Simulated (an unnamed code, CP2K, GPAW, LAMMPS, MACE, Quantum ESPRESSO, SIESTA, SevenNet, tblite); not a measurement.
# How far do other methods lie from plane waves? Glassy 97GeO2-3Na2O (mol %) (93 atoms)

One geometry of glassy 97GeO2-3Na2O (mol %) (93 atoms) is solved by several programs and methods. How far do their forces lie from a plane-wave PBE run?

Results are calculated, not measured.

### Step 1. The structure

The cell holds 93 atoms (30 Ge, 2 Na and 61 O), with edges of 11.29, 11.29 and 11.29 Å. Recipe: 93 atoms (30 Ge, 2 Na, 61 O) placed at random at 3.66 g/cm³, melted at 4000 K for 10 ps at fixed volume with the Morse and Coulomb pair potential with partial charges (Pedone, Malavasi, Menziani, Cormack and Segre, J. Phys. Chem. B 110, 11780 (2006)). Quenched from 4000 K to 300 K at 60 K/ps and fixed volume, held 10 ps at zero pressure. The density is 3.69 g/cm³.

### Step 2. The reference input

Quantum ESPRESSO 7.5: Kohn-Sham DFT, PBE, SSSP efficiency 1.3.0 pseudopotentials, plane waves. Its input, pw.in:

```
&control
  calculation = 'scf'
  pseudo_dir = './pseudo'
  outdir = './tmp'
  disk_io = 'none'
  tprnfor = .true.
  tstress = .true.
/
&system
  ibrav = 0
  nat = 93
  ntyp = 3
  ecutwfc = 60
  ecutrho = 480
  nosym = .true.
  occupations = 'smearing'
  smearing = 'fd'
  degauss = 0.003675
/
&electrons
  conv_thr = 4.6e-07
  electron_maxstep = 100
  mixing_beta = 0.4
  mixing_mode = 'plain'
  diagonalization = 'david'
/
ATOMIC_SPECIES
Ge 72.630 Ge.upf
Na 22.990 Na.upf
O 15.999 O.upf
CELL_PARAMETERS angstrom
11.29216 0.00000 0.00000
0.00000 11.29216 0.00000
0.00000 0.00000 11.29216
ATOMIC_POSITIONS crystal
Ge 0.91449 0.27161 0.85139
Ge 0.31421 0.77111 0.37747
Ge 0.03272 0.02333 0.79074
Ge 0.96620 0.75284 0.88575
[... 87 atom lines left out ...]
O 0.28149 0.25768 0.95054
O 0.23946 0.25634 0.30772
K_POINTS gamma
```

```console
$ OMP_NUM_THREADS=1 mpirun -np 4 pw.x -in pw.in > output.txt
```

The job ended after 5.1 min (4 MPI ranks of Arm Neoverse V2, shared host; peak memory 5 GiB; 21 min of CPU time).

It converged with an r.m.s. force component of 1.2 eV/Å and a pressure of 6.4 GPa.

Its highest filled and lowest empty levels lie 0.95 eV apart on its k-points.

### Step 3. The other programs

- CP2K 2026.2: Gaussian basis with GTH pseudopotentials and a plane-wave density; labels give functional, basis (MOLOPT sets; SR short-range, UZH the newer set with its own potentials), grid cutoff/relative cutoff and solver (OT: orbital transformation; TRS4, TC2, SIGN: linear-scaling purification with its sparsity filter), or its built-in tight binding.
- GPAW 26.7.0: PAW with atomic orbitals (LCAO), plane waves or a real-space grid of spacing h.
- MACE: machine-learned potential, published weights.
- SIESTA 5.4.2: numerical atomic orbitals, whose automatically made sets are far from complete, with PseudoDojo norm-conserving potentials that we converted to its format (checked against plane waves on the same files for H, C, O, Si, Ge and Ca alone); labels give functional, basis size, energy shift and mesh cutoff.
- SevenNet: machine-learned potential, published weights.
- tblite 0.8.0: extended tight binding, driven from Python.

All use the same cell and atoms, and the electronic-structure runs the same k-mesh.

### Step 4. All runs compared

Differences are against the reference: forces as r.m.s. over components, share as that over the reference's r.m.s. force, slope as the fitted ratio of a run's forces to the reference's.

| run | Δ force, r.m.s. (meV/Å) | share (%) | slope | Δ pressure (GPa) | Δ gap (eV) | cores | CPU time | memory (GiB) |
| --- | --- | --- | --- | --- | --- | --- | --- | --- |
| reference | - | - | - | - | - | 4 | 21 min | 5 |
| CP2K PBE, DZVP-MOLOPT-SR, 1200/50 Ry, OT DIIS | 96.2 | 7.91 | 1.015 | 0.874 | -0.171 | - | - | - |
| GPAW PBE, LCAO dzp, h 0.16 Å | 472 | 38.8 | 1.283 | - | -0.143 | - | - | - |
| GPAW PBE, LCAO dzp, h 0.18 Å | 474 | 39.0 | 1.285 | - | -0.145 | - | - | - |
| GPAW PBE, LCAO sz(dzp), h 0.18 Å (coarse) | 528 | 43.4 | 1.220 | - | -0.493 | - | - | - |
| GPAW RPBE, LCAO dzp, h 0.18 Å | 533 | 43.8 | 1.318 | - | -0.0938 | - | - | - |
| MACE MP-0b2 small potential | 165 | 13.6 | 0.947 | -0.0208 | - | - | - | - |
| SIESTA PBE, DZ, shift 0.01 Ry, mesh 500 Ry (coarse) | 362 | 29.7 | 1.107 | 6.26 | -0.342 | - | - | - |
| SIESTA PBE, DZP, shift 0.01 Ry, mesh 150 Ry (coarse) | 341 | 28.0 | 1.175 | 6.79 | -0.223 | - | - | - |
| SIESTA PBE, DZP, shift 0.01 Ry, mesh 500 Ry | 341 | 28.0 | 1.176 | 6.65 | -0.222 | - | - | - |
| SevenNet 0 potential | 101 | 8.31 | 0.963 | -0.225 | - | - | - | - |
| SevenNet l3i5 potential | 93.9 | 7.72 | 0.968 | -0.285 | - | - | - | - |
| tblite GFN1-xTB | 541 | 44.5 | 0.606 | -3.68 | - | - | - | - |

Rows marked coarse were listed beforehand as settings not expected to be converged; some can still land near the reference.

CPU time is summed over cores on shared hosts, so it is rough.

### Step 5. What came out

Forces lie from 7.7 % (SevenNet l3i5 potential) to 44 % (tblite GFN1-xTB) of the reference's r.m.s. force of 1.2 eV/Å away from it. The PBE runs in local orbitals, coarse settings apart, differ by 7.9 % (CP2K PBE, DZVP-MOLOPT-SR, 1200/50 Ry, OT DIIS) to 39 % (GPAW PBE, LCAO dzp, h 0.18 Å); basis, grid and potentials can all enter. Tight binding differs by 44 % (tblite GFN1-xTB); it is another model, with fitted parameters of its own, and the xTB methods hold dispersion. Machine-learned potentials differ by 7.7 % (SevenNet l3i5 potential) to 14 % (MACE MP-0b2 small potential); they were trained on other programs' data.

Rows with another functional or a dispersion term differ by 44 % (GPAW RPBE, LCAO dzp, h 0.18 Å), which mixes the change of model with differences of basis and potentials. Runs with settings chosen to be coarse differ by 28 % (SIESTA PBE, DZP, shift 0.01 Ry, mesh 150 Ry) to 43 % (GPAW PBE, LCAO sz(dzp), h 0.18 Å), their programs' other errors included. GPAW PBE, LCAO dzp, h 0.18 Å stiffens the forces by a factor of 1.29 while following their directions (correlation 0.979); the slopes of the 4 GPAW runs lie between 1.22 and 1.32. From GPAW PBE, LCAO dzp, h 0.18 Å to the finer GPAW PBE, LCAO dzp, h 0.16 Å the share goes from 39.0 to 38.8 %, so the grid isn't what parts these runs from the reference. From SIESTA PBE, DZP, shift 0.01 Ry, mesh 150 Ry to the finer SIESTA PBE, DZP, shift 0.01 Ry, mesh 500 Ry the share goes from 28.0 to 28.0 %, so the grid isn't what parts these runs from the reference. Pressures at PBE, coarse settings apart, lie +0.87 to +6.65 GPa from the reference's. Gaps at PBE, coarse settings apart, lie -0.22 to -0.14 eV from the reference's.

**Limits.** Periodic xTB results under one method name differ between programs and library versions. The potentials hold different valence shells: 804 electrons in the reference, 504 in CP2K with DZVP-MOLOPT-SR and 500 in GPAW; this bears on differences. GPAW's setups keep the filled d shell of Ge in the core. The reference's pressure holds the uncorrected Pulay stress of its 60 Ry basis, so small pressure differences may be the reference's own error. Machine-learned potentials mimic data converged in k, so the reference's own k-point error enters their differences. The quench rate of 60 K/ps is many orders above laboratory rates, so the cell is likely richer in defects and strain than a real sample. The network of bonds at the start is that of the classical potential that made the cell, and needn't be the one that DFT or experiment would give. The electronic-structure runs sample only Γ, in a cell whose shortest periodic width is 11 Å. Spin–orbit coupling is left out. Where levels are smeared, the DFT runs use Fermi–Dirac occupations at 580 K (0.05 eV), and energies are free energies. The reference's cutoffs and mesh weren't converged further here.

[Logs are printed without paths, hosts, clocks, repeated set-up lines and the standing remarks that a program may print on its own settings, such as how far it seeks lower states.]

[Hosts, paths, dates, database ids (printed as entryN), source tags and the programs' standing remarks are cut or masked in the printed files.]

[Cells were taken only where this reference lay near another plane-wave run.]
